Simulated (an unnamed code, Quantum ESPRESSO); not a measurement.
# NaCl: mode 6 against V/V0, fitted and tested on a withheld row

The database entry behind the starting cell differs from later determinations by our own check (an axis about 0.4 % short against later determinations), so it need not match the best structure at ambient conditions.

System: NaCl, 1 Na and 1 Cl in the cell, space group Fm-3m. Cell as run: a = 3.967, b = 3.967, c = 3.967 Å, angles 60.0, 60.0, 60.0°, 2 atoms.

Method: DFT PBEsol, scalar-relativistic, plane waves, GBRV ultrasoft pseudopotentials (Quantum ESPRESSO 7.5). QE GBRV and the unnamed code, PseudoDojo differ by 1.7 cm⁻¹ in the root mean square and by 1.7 cm⁻¹ at most, 1.0 % of the highest mode compared (acoustic modes at Γ left out); the two use different potentials, and the cell was not relaxed for the second set. These are harmonic frequencies at zero temperature: anharmonic shifts and linewidths and thermal expansion are left out.

No sum rule.

Computed values, one withheld:

```
V/V0 (atoms not relaxed)  mode 6 (cm⁻¹)
                    0.94         230.90
                    0.97         222.71
                       1              ?
                    1.03         208.10
                    1.06         201.57
```

**Question.** What mode 6 should the row at V/V0 = 1 atoms not relaxed hold? Fit a suitable law to the other rows.

**Law.** A mode with a constant Grüneisen parameter γ obeys ln ω = const − γ ln V, a straight line in u = ln(V/1). In symbols, ln ω = c0 + c1 u, with mode 6 in cm⁻¹.

**Fit.** Least squares on 4 rows: the means are -0.0011265 for u and 5.373 for ln ω; the sums about the means are Sxx = 0.0090202 and Sxy = -0.0102042. So c1 = Sxy/Sxx = -1.1313 and c0 = 5.373 − c1 × (-0.0011265) = 5.37173.

```
V/V0 (atoms not relaxed)          u    ln ω  computed      fit  computed − fit
                    0.94  -0.061875  5.4420    230.90  230.841           0.059
                    0.97  -0.030459  5.4059    222.71  222.781          -0.071
                    1.03   0.029559  5.3380    208.10  208.156          -0.056
                    1.06   0.058269  5.3061    201.57  201.504           0.066
```

The slope gives γ = −c1 = 1.13: the frequency falls as the cell expands.

**Prediction.** At V/V0 = 1 atoms not relaxed, u = 0, the fit gives ln ω = 5.3717, so the law predicts 215.235 cm⁻¹. The computed value is 215.14 cm⁻¹, 0.095 below the prediction (under 0.1 % of it). The row lies between fitted rows, so this is an interpolation.

Wall times in the study that this comes from, which may hold more runs than are used here (PBEsol, NaCl, 2 atoms), on shared hosts:

| program | run | k-mesh | cutoff | hardware | runs | wall time |
| --- | --- | --- | --- | --- | --- | --- |
| Quantum ESPRESSO's pw.x | SCF | 6×6×6 | 45 Ry | 2 MPI ranks of Intel Xeon Platinum 8488C (Sapphire Rapids) | 2 | 4.3 to 4.6 s each |
| Quantum ESPRESSO's pw.x | cell relaxation | 6×6×6 | 54 Ry | 2 MPI ranks of Intel Xeon Platinum 8488C (Sapphire Rapids) | 1 | 23 s |
| Quantum ESPRESSO's pw.x | SCF | 8×8×8 | 45 Ry | 2 MPI ranks of Intel Xeon Platinum 8488C (Sapphire Rapids) | 5 | 5.3 to 6.5 s each |
| Quantum ESPRESSO's ph.x | phonons by linear response | 8×8×8 | 45 Ry | 2 MPI ranks of Intel Xeon Platinum 8488C (Sapphire Rapids) | 7 | 80 s to 1.9 min each |
| Quantum ESPRESSO's dynmat.x | zone-centre modes, IR and Raman | 8×8×8 | 45 Ry | 1 thread of Intel Xeon Platinum 8488C (Sapphire Rapids) | 3 | 0.57 to 0.59 s each |
| Quantum ESPRESSO's pw.x | SCF | 2×2×2 | 45 Ry | 2 MPI ranks of Intel Xeon Platinum 8488C (Sapphire Rapids) | 1 | 3.5 s |
| Quantum ESPRESSO's pw.x | SCF | 3×3×3 | 45 Ry | 2 MPI ranks of Intel Xeon Platinum 8488C (Sapphire Rapids) | 1 | 3.6 s |
| Quantum ESPRESSO's pw.x | SCF | 4×4×4 | 45 Ry | 2 MPI ranks of Intel Xeon Platinum 8488C (Sapphire Rapids) | 1 | 3.9 s |
| Quantum ESPRESSO's pw.x | SCF | 12×12×12 | 45 Ry | 2 MPI ranks of Intel Xeon Platinum 8488C (Sapphire Rapids) | 1 | 11 s |
| Quantum ESPRESSO's ph.x | phonons by linear response | 12×12×12 | 45 Ry | 2 MPI ranks of Intel Xeon Platinum 8488C (Sapphire Rapids) | 1 | 5.3 min |

Each time is that of one step. Some steps read the files of earlier runs, which need not all be listed here.

[Host names and launcher messages were left out of these logs when they were recorded.]

[Logs are printed without paths, hosts, clocks, repeated set-up lines and the standing remarks that a program may print on its own settings, such as how far it seeks lower states.]

[Hosts, paths, dates, database ids (printed as entryN), source tags and the programs' standing remarks are cut or masked in the printed files.]
